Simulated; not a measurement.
# What goes wrong in a band-gap calculation: InS (Pnnm)

A sound LDA run on InS (Pnnm) is set beside faulty ones.

Program: an electronic-structure code. Level of theory: DFT, LDA, plane waves, PAW. Results are calculated unless marked as measured.

The database entry behind the starting cell differs from later determinations by our own check (old, unrefined inner coordinates), so it need not match the best structure at ambient conditions.

In doubt: too few empty bands were carried (step 5), so the values of those runs are not to be relied on.

## (1) Starting point

Symmetry: Pnnm, No. 58, orthorhombic system. The conventional cell has a = 4.443 Å, b = 10.642 Å, c = 3.940 Å, α = 90.00°, β = 90.00°, γ = 90.00°. In has 3 S at 2.56 to 2.58 Å and 1 In at 2.80 Å nearest. Nearest to S lie 3 In at 2.56 to 2.58 Å. Farther neighbours and most contacts between anions are not listed.

The cell and positions come from the Crystallography Open Database and are kept as given unless a step says otherwise. The default PAW set here is soft_2. Its files were made with PBE.

## (2) The sound run: LDA bands

Levels along a band path, at the cheap level, show where the edges lie and whether the meshes to come will hold them.

input.yaml reads:

```yaml
crystal:
  lattice:
    - [4.443, 0.0, 0.0]
    - [0.0, 10.642, 0.0]
    - [0.0, 0.0, 3.94]
  atoms:
    - { symbol: In, position: [0.125, 0.121, 0.0] }
    - { symbol: In, position: [0.875, 0.879, 0.0] }
    - { symbol: In, position: [0.625, 0.379, 0.5] }
    - { symbol: In, position: [0.375, 0.621, 0.5] }
    - { symbol: S, position: [0.995, 0.355, 0.0] }
    - { symbol: S, position: [0.005, 0.645, 0.0] }
    - { symbol: S, position: [0.495, 0.145, 0.5] }
    - { symbol: S, position: [0.505, 0.855, 0.5] }
kpoints:
  mp_grid: { grid: [6, 2, 6] }
  band_path:
    path:
      - [[0.0, 0.0, 0.0], [0.5, 0.0, 0.0], [0.5, 0.5, 0.0], [0.0, 0.5, 0.0], [0.0, 0.0, 0.0], [0.0, 0.0, 0.5], [0.5, 0.0, 0.5], [0.5, 0.5, 0.5], [0.0, 0.5, 0.5], [0.0, 0.0, 0.5]]
      - [[0.5, 0.0, 0.0], [0.5, 0.0, 0.5]]
      - [[0.0, 0.5, 0.0], [0.0, 0.5, 0.5]]
      - [[0.5, 0.5, 0.0], [0.5, 0.5, 0.5]]
    npoints: 10
hamiltonian:
  xc: lda
scf:
  occupations: { method: fermi_dirac, width: 0.02 }
  n_extra_bands: 6
output:
  eigenvalues: true
  write_density: true
  write_potential: true
  elf: true
  volumetric_format: npy
```

On the command line:

```sh
$ dft run input.yaml --threads 3 --pin off --max-ram 92160MiB --backend cuda --events-out ev --progress --plain --runs-dir out --devices 1 --max-vram 13GiB
```

Numbers of over 12 decimals in the logs are rounded to 6 here.

Output:

```text
scf.n_extra_bands = 6 over 38 filled bands (N_el = 76.0): the run solves 44 bands
GPUs: using 1 of 1 available (devices: 1).
Engine: dft, x86_64-unknown-linux-gnu
Pseudopotentials: kind: paw
Pseudopotential: In, paw, valence charge 13, recommended cutoff 420 eV (normal), In.paw
Pseudopotential: S, paw, valence charge 6, recommended cutoff 420 eV (normal), S.paw
Functional definition: SPW92
  exchange = slater_x
  correlation = pw_c
device memory: the entry about to start is reckoned to put 3.1 GiB on a device that reports 45.5 GiB free (of which the cap on the GPU budget leaves the run 13.0 GiB)
GPU FFT provider: cuFFT
GPU libraries: cuBLAS 13.8.2, cuFFT 12.4.0, cuSOLVER 12.3.4
Crystal: 8 atoms, lattice volume = 186.293 Å³
Basis set: ecut = 420 eV, 3645 PW (Γ)
Bands: 44, of which v1, the nominal top of the filled ones, is band 38 counted from 1 (37 counted from 0)
Symmetry: 8 space group operations
Space group: Pnnm (ITA 58), of the structure as read, at distance tolerance 5.7e-5 Å
k-points: 32 of 72
Non-local potential: In, projectors of the file, l = 0: 2, l = 1: 2, l = 2: 2, l = 3: 2
Non-local potential: S, projectors of the file, l = 0: 2, l = 1: 2, l = 2: 2
PAW form: soft (Blöchl's): semilocal exchange-correlation on the pseudo side does not see the compensation charge
PAW frozen core: In, regenerated for the run's functional, and the local potential with it (the file was generated under x = pbe(κ = 0.804, μ = 0.219515), c = pbe(β = 0.066725))
PAW frozen core: S, regenerated for the run's functional, and the local potential with it (the file was generated under x = pbe(κ = 0.804, μ = 0.219515), c = pbe(β = 0.066725))
PAW one-centre angular grid: In, 590 points (default); XC on 64 Gauss nodes
PAW one-centre angular grid: S, 110 points (default); XC on 64 Gauss nodes
Initial density: superposition of atomic densities (neutral atoms: chi_scale 0, normalization atom), corrected by the library's trained network
Initial wavefunctions: pseudopotential atomic-orbital guess
GPU buffer pool allocated for 58320 grid points (all kernels)
GPU transforms: local potential and band sums: pruned to the plane-wave sphere, on 30×72×27
Functional: x = slater, c = lda
SCF iter   1: F=—  HF=-25311.030099 eV  |F-HF|=—  |Δ(HF+E_count)|=         —  Δρ=9.41e-3  dr2=2.15e-1  ethr=1.77e-3  ⟨swp⟩=7.8  Hψ=5657  notcnv=0
preconditioner: auto → Resta (q_TF=auto, 2.350 Å⁻¹)  ε∞=4.4  [insulator: Δε(μ)=0.866 eV  Ē_g=12.774 eV  σ=0.020 eV  W_gap=1.00  n_scr=42 (ndim 8)  ℏωp=23.7 eV  f_vac=0.000  D(μ)=0.00/eV (n_scr^D=0)  ε∞_Penn≈4.4]
SCF iter   2: F=—  HF=-25310.979656 eV  |F-HF|=—  |Δ(HF+E_count)|=   5.04e-2  Δρ=4.38e-3  dr2=5.11e-2  ethr=2.83e-4  ⟨swp⟩=2.0  Hψ=1857  notcnv=0
SCF iter   3: F=—  HF=-25310.964554 eV  |F-HF|=—  |Δ(HF+E_count)|=   1.51e-2  Δρ=6.51e-4  dr2=8.15e-4  ethr=6.72e-5  ⟨swp⟩=2.9  Hψ=2049  notcnv=0
SCF iter   4: F=—  HF=-25310.964533 eV  |F-HF|=—  |Δ(HF+E_count)|=   2.09e-5  Δρ=1.19e-4  dr2=2.86e-5  ethr=1.07e-6  ⟨swp⟩=2.0  Hψ=1975  notcnv=0
SCF iter   5: F=—  HF=-25310.964451 eV  |F-HF|=—  |Δ(HF+E_count)|=   8.17e-5  Δρ=2.56e-5  dr2=1.44e-6  ethr=3.76e-8  ⟨swp⟩=2.9  Hψ=2669  notcnv=0
SCF iter   6: F=-25310.964452 eV  HF=-25310.964452 eV  |F-HF|=6.04e-9  |Δ(HF+E_count)|=   3.16e-7  Δρ=4.79e-6  dr2=5.80e-8  ethr=1.32e-10  ⟨swp⟩=5.4  Hψ=4180  notcnv=0
SCF 1 converged in 6 iterations: F = -25310.964452 eV  dr2 = 5.80e-8
[...]
device memory: the entry about to start is reckoned to put 2.8 GiB on a device that reports 36.9 GiB free (of which the cap on the GPU budget leaves the run 13.0 GiB)
NSCF: frozen V_eff on 124 k-points
SCF converged after 6 iterations
Free energy (F): -25310.964452 eV
Harris-Foulkes:  -25310.964452 eV  (|F-HF|=6.04e-9)
Internal energy: -25310.964452 eV  (E = F + TS)
E sigma→0 (E₀):  -25310.964452 eV
Fermi energy:    7.894236 eV
--- Per-component energies (eV) ---
  E_band       = -178.008047
  E_kinetic    = 1399.719585
  E_local      = -5327.668432  (includes V_loc(G=0)·N_el)
  E_nonlocal   = 1600.678315
  E_hartree    = 2069.803316
  E_xc         = -1236.989896
  E_vxc        = -752.682491  (∫ρ·V_xc dr)
  E_paw        = -18338.521214  (= ΣΔE_a)
  E_vpaw       = -1237.668893  (= ΣTr[D̂ρ^β])
  E_aug_tail   = 0.000107  (compensation charges beyond the density's cutoff)
  E_ewald      = -5479.737168
  E_core_change = 1.750936  (= ΣΔE_core)
  E_smearing   = -0.000000  (= −TS)
  E_closure    = -0.000000  (closes the sum)
  Σ components = -25310.964452   (vs F -25310.964452, Δ=0.00e0)
--- Band table (eV; the first three rows and the last of 32) ---
  k-point 0: bands = [... 34 lower, 5.6676, 6.1623, 6.2814, 6.5090, 8.6200, 9.7731, 10.5295, 10.8022, ... 2 higher]
  k-point 1: bands = [... 34 lower, 5.9191, 6.2128, 6.2696, 6.4165, 9.1619, 9.8203, 10.6969, 10.9972, ... 2 higher]
  k-point 2: bands = [... 34 lower, 6.1263, 6.1964, 6.2851, 6.7375, 9.3516, 9.9335, 10.1076, 10.7083, ... 2 higher]
  k-point 31: bands = [... 34 lower, 4.7062, 4.7062, 6.4606, 6.4606, 8.3560, 8.3560, 11.4077, 11.4077, ... 2 higher]
```

Run time: 8.7 s. Hardware: 1 × NVIDIA H100 80GB HBM3 (shared by 6 runs) with 3 threads of AMD EPYC 7R13 (Zen 3), shared host; peak memory 1 GiB.

This step gave:

```yaml
filled_bands: 38
gap: 0.5130 eV
valence_top_at: k = (0.400, 0.000, 0.000)
conduction_bottom_at: k = (0.000, 0.300, 0.000)
least_direct_gap: 1.280 eV
```

The gap is indirect, with the least direct gap 0.77 eV higher.

## (3) Faulty input 1

input.yaml, the sections that differ from step 2:

```yaml
kpoints:
  mp_grid: { grid: [6, 2, 6] }
  band_path:
    path:
      - [0.0, 0.0, 0.0]
      - [0.5, 0.0, 0.0]
      - [0.5, 0.5, 0.0]
      - [0.0, 0.5, 0.0]
      - [0.0, 0.0, 0.5]
      - [0.5, 0.0, 0.5]
      - [0.5, 0.5, 0.5]
      - [0.0, 0.5, 0.5]
      - [0.4, 0.0, 0.0]
      - [0.0, 0.3, 0.0]
    npoints: 1
scf:
  occupations: { method: fermi_dirac, width: 0.02 }
  n_extra_bands: 6
  max_iter: 60
output:
  eigenvalues: true
basis:
  ecutwfc: 60
# crystal, hamiltonian: as in step 2
```

Output:

```text
Warning: basis.ecutwfc = 60 eV is below the records' recommended 420 eV, and the density's cutoff is lower with it unless basis.ecutrho_ratio is high enough to keep the records' density cutoff: compare with a run at a higher cutoff
[...]
GPUs: using 1 of 1 available (devices: 1).
[...]
GPU FFT provider: cuFFT
GPU libraries: cuBLAS 13.8.2, cuFFT 12.4.0, cuSOLVER 12.3.4
Crystal: 8 atoms, lattice volume = 186.293 Å³
Basis set: ecut = 60 eV, 197 PW (Γ)
Bands: 44, of which v1, the nominal top of the filled ones, is band 38 counted from 1 (37 counted from 0)
Symmetry: 8 space group operations
[...]
k-points: 32 of 72
[...]
GPU buffer pool allocated for 3240 grid points (all kernels)
GPU transforms: local potential and band sums: the whole-box path, slower on large boxes, on 12×27×9 (no pruned transform is built for box sides of 9, 12 points)
[...]
SCF iter   1: F=—  HF=-24460.339515 eV  |F-HF|=—  |Δ(HF+E_count)|=         —  Δρ=9.48e-1  dr2=2.01e3  ethr=1.77e-3  ⟨swp⟩=9.2  Hψ=7685  notcnv=0
[...]
SCF iter  11: F=-23425.410876 eV  HF=-23425.410876 eV  |F-HF|=3.70e-9  |Δ(HF+E_count)|=   6.07e-9  Δρ=2.58e-6  dr2=1.65e-8  ethr=1.32e-10  ⟨swp⟩=8.8  Hψ=6884  notcnv=0
SCF 1 converged in 11 iterations: F = -23425.410876 eV  dr2 = 1.65e-8
[...]
NSCF: frozen V_eff on 10 k-points
SCF converged after 11 iterations
Free energy (F): -23425.410876 eV
[...]
Internal energy: -23425.396023 eV  (E = F + TS)
E sigma→0 (E₀):  -23425.403449 eV
Entropy (-TS):   -0.014853 eV (-1.857 meV/atom)
Fermi energy:    11.762538 eV
[...]
--- Band table (eV; the first three rows and the last of 32) ---
  k-point 0: bands = [... 34 lower, 10.7167, 10.8580, 11.0059, 11.1297, 11.1449, 11.6890, 12.1120, 12.1440, ... 2 higher]
  k-point 1: bands = [... 34 lower, 10.2537, 11.0157, 11.2428, 11.4066, 11.8494, 11.9267, 12.2410, 12.2858, ... 2 higher]
  k-point 2: bands = [... 34 lower, 10.9120, 11.2263, 11.5415, 11.6881, 11.6942, 11.9864, 12.0997, 12.5965, ... 2 higher]
  k-point 31: bands = [... 34 lower, 11.5644, 11.5644, 11.9184, 11.9184, 12.2616, 12.2616, 12.3993, 12.3993, ... 2 higher]
```

Run time: 7 s. Hardware: 1 × NVIDIA H100 80GB HBM3 (shared by 6 runs) with 3 threads; peak memory 0.92 GiB.

It printed:

* Fermi energy: 11.76 eV
* gap: -1.835 eV
* least direct gap: 0.006128 eV

What is wrong here?

The run ended normally, though the input holds a fault or crude settings.

The fault: cutoff far too low. The basis can't hold the pseudo-orbitals, so levels and energy are far off. The gap by band count reads -1.83 eV (the bands overlap) against 0.51 eV.

## (4) Faulty input 2

input.yaml, the sections that differ from step 3:

```yaml
kpoints:
  mp_grid: { grid: [3, 3, 3] }
scf:
  occupations: { method: fermi_dirac, width: 0.02 }
  n_extra_bands: 6
# crystal, hamiltonian, output: as in step 3
# basis: removed
```

Output:

```text
[...]
GPUs: using 1 of 1 available (devices: 1).
[...]
GPU FFT provider: cuFFT
GPU libraries: cuBLAS 13.8.2, cuFFT 12.4.0, cuSOLVER 12.3.4
Crystal: 8 atoms, lattice volume = 186.293 Å³
Basis set: ecut = 420 eV, 3645 PW (Γ)
Bands: 44, of which v1, the nominal top of the filled ones, is band 38 counted from 1 (37 counted from 0)
Symmetry: 8 space group operations
[...]
k-points: 8 of 27
[...]
GPU buffer pool allocated for 58320 grid points (all kernels)
[...]
SCF iter   1: F=—  HF=-25310.962849 eV  |F-HF|=—  |Δ(HF+E_count)|=         —  Δρ=9.18e-3  dr2=1.94e-1  ethr=1.77e-3  ⟨swp⟩=7.1  Hψ=1352  notcnv=0
[...]
SCF iter   6: F=-25310.903773 eV  HF=-25310.903773 eV  |F-HF|=3.14e-9  |Δ(HF+E_count)|=   2.79e-7  Δρ=4.70e-6  dr2=5.83e-8  ethr=1.32e-10  ⟨swp⟩=8.6  Hψ=1072  notcnv=0
SCF 1 converged in 6 iterations: F = -25310.903773 eV  dr2 = 5.83e-8
[...]
SCF converged after 6 iterations
Free energy (F): -25310.903773 eV
[...]
Internal energy: -25310.903773 eV  (E = F + TS)
E sigma→0 (E₀):  -25310.903773 eV
Entropy (-TS):   -0.000000 eV (-0.000 meV/atom)
Fermi energy:    7.746282 eV
[...]
--- Band table (eV; the first three rows and the last of 8) ---
  k-point 0: bands = [... 34 lower, 5.6820, 6.1692, 6.2970, 6.5133, 8.6184, 9.7812, 10.5289, 10.8037, ... 2 higher]
  k-point 1: bands = [... 34 lower, 6.1322, 6.1963, 6.2949, 6.7415, 9.3513, 9.9383, 10.1103, 10.7080, ... 2 higher]
  k-point 2: bands = [... 34 lower, 5.9012, 6.0711, 6.1839, 6.7606, 8.0563, 9.0156, 10.7703, 11.0886, ... 2 higher]
  k-point 7: bands = [... 34 lower, 5.6501, 5.8739, 6.2480, 6.5318, 8.8941, 9.3078, 10.5879, 11.1249, ... 2 higher]
```

Elapsed: 3.7 s, on 1 × NVIDIA H100 80GB HBM3 (shared by 6 runs) with 3 threads; peak memory 0.91 GiB; 2.8 s of CPU time.

It printed:

* Fermi energy: 7.746 eV
* gap: 0.6200 eV
* least direct gap: 1.296 eV

**Question.** What is wrong here?

The run ended normally, though the input holds a fault or crude settings.

The fault: gap read off a coarse mesh, no band path. The gap is then the least over a few points, which may miss the edges; the density is rough too. The gap by band count reads 0.62 eV against 0.51 eV.

## (5) Faulty input 3

input.yaml, the sections that differ from step 4:

```yaml
kpoints:
  mp_grid: { grid: [6, 2, 6] }
  band_path:
    path:
      - [0.0, 0.0, 0.0]
      - [0.5, 0.0, 0.0]
      - [0.5, 0.5, 0.0]
      - [0.0, 0.5, 0.0]
      - [0.0, 0.0, 0.5]
      - [0.5, 0.0, 0.5]
      - [0.5, 0.5, 0.5]
      - [0.0, 0.5, 0.5]
      - [0.4, 0.0, 0.0]
      - [0.0, 0.3, 0.0]
    npoints: 1
scf:
  occupations: { method: fermi_dirac, width: 2.5 }
  n_extra_bands: 24
# crystal, hamiltonian, output: as in step 4
```

Output:

```text
[...]
GPUs: using 1 of 1 available (devices: 1).
[...]
GPU FFT provider: cuFFT
GPU libraries: cuBLAS 13.8.2, cuFFT 12.4.0, cuSOLVER 12.3.4
Crystal: 8 atoms, lattice volume = 186.293 Å³
Basis set: ecut = 420 eV, 3645 PW (Γ)
Bands: 62, of which v1, the nominal top of the filled ones, is band 38 counted from 1 (37 counted from 0)
Symmetry: 8 space group operations
[...]
k-points: 32 of 72
[...]
GPU buffer pool allocated for 58320 grid points (all kernels)
[...]
SCF iter   1: F=—  HF=-25345.000342 eV  |F-HF|=—  |Δ(HF+E_count)|=         —  Δρ=3.18e-2  dr2=3.71e0  ethr=1.77e-3  ⟨swp⟩=9.6  Hψ=9687  notcnv=0
[...]
SCF iter   9: F=-25343.910580 eV  HF=-25343.910580 eV  |F-HF|=2.72e-9  |Δ(HF+E_count)|=   1.86e-8  Δρ=1.61e-6  dr2=5.10e-9  ethr=1.32e-10  ⟨swp⟩=2.0  Hψ=3326  notcnv=0
WARN: the bands leave out some 8.075e-2 electrons a cell, over the threshold 1e-3 (by scf.eigensolver.empty_state_threshold): the first level above them, at 17.7070 eV, would hold 3.836e-2 of 2 at k-index 0, k = (0.0000, 0.0000, 0.0000) — raise scf.n_extra_bands (try 159 bands in all)
SCF 1 converged in 9 iterations: F = -25343.910580 eV  dr2 = 5.10e-9
[...]
SCF converged after 9 iterations
Free energy (F): -25343.910580 eV
[...]
Internal energy: -25271.468021 eV  (E = F + TS)
E sigma→0 (E₀):  -25307.689301 eV
Entropy (-TS):   -72.442559 eV (-9055.320 meV/atom)
Fermi energy:    7.870964 eV
[...]
--- Band table (eV; the first three rows and the last of 32) ---
  k-point 0: bands = [... 34 lower, 5.1480, 5.6273, 5.7030, 6.1156, 8.4027, 9.3780, 10.4982, 10.6906, ... 20 higher]
  k-point 1: bands = [... 34 lower, 5.4193, 5.6371, 5.8540, 6.0781, 8.9411, 9.4765, 10.6416, 10.9240, ... 20 higher]
  k-point 2: bands = [... 34 lower, 5.6508, 5.7091, 6.0186, 6.4853, 9.3147, 9.7157, 9.8889, 10.6323, ... 20 higher]
  k-point 31: bands = [... 34 lower, 4.3528, 4.3528, 6.0631, 6.0631, 8.2103, 8.2103, 11.2400, 11.2400, ... 20 higher]
```

Run time: 4.9 s. Hardware: 1 × NVIDIA H100 80GB HBM3 (shared by 6 runs) with 3 threads; peak memory 0.91 GiB; 5.3 s of CPU time.

It printed:

```
Fermi energy     : 7.871 eV
gap              : 0.7266 eV
least direct gap : 1.547 eV
```

What is the fault?

The run ended normally, though the input holds a fault or crude settings.

The fault: smearing of electronvolts. Such a width moves electrons across the gap and changes the density. The gap by band count reads 0.73 eV against 0.51 eV.

## (6) What came out

```
sound run                                : gap 0.51 eV
cutoff far too low                       : converged, gap -1.83 eV
gap read off a coarse mesh, no band path : converged, gap 0.62 eV
smearing of electronvolts                : converged, gap 0.73 eV
```

**Reading.** 3 of the 3 faulty inputs ran to the end and printed a gap: a normal exit is no proof of a sound input, and warnings, forces and pressure in the log are worth a look.

[Paths, hosts, dates, memory and timing lines, banners, echoed tables and standing remarks are left out of the program output.]

[Logs are printed without paths, hosts, clocks, repeated set-up lines and the standing remarks that a program may print on its own settings, such as how far it seeks lower states.]

[Runs of the session that timed out or met a known fault of the program may be left out.]

[Cells called generated may have been cut or substituted from an entry of the Crystallography Open Database or the Materials Project.]

[Hosts, paths, dates, database ids (printed as entryN), source tags and the programs' standing remarks are cut or masked in the printed files.]
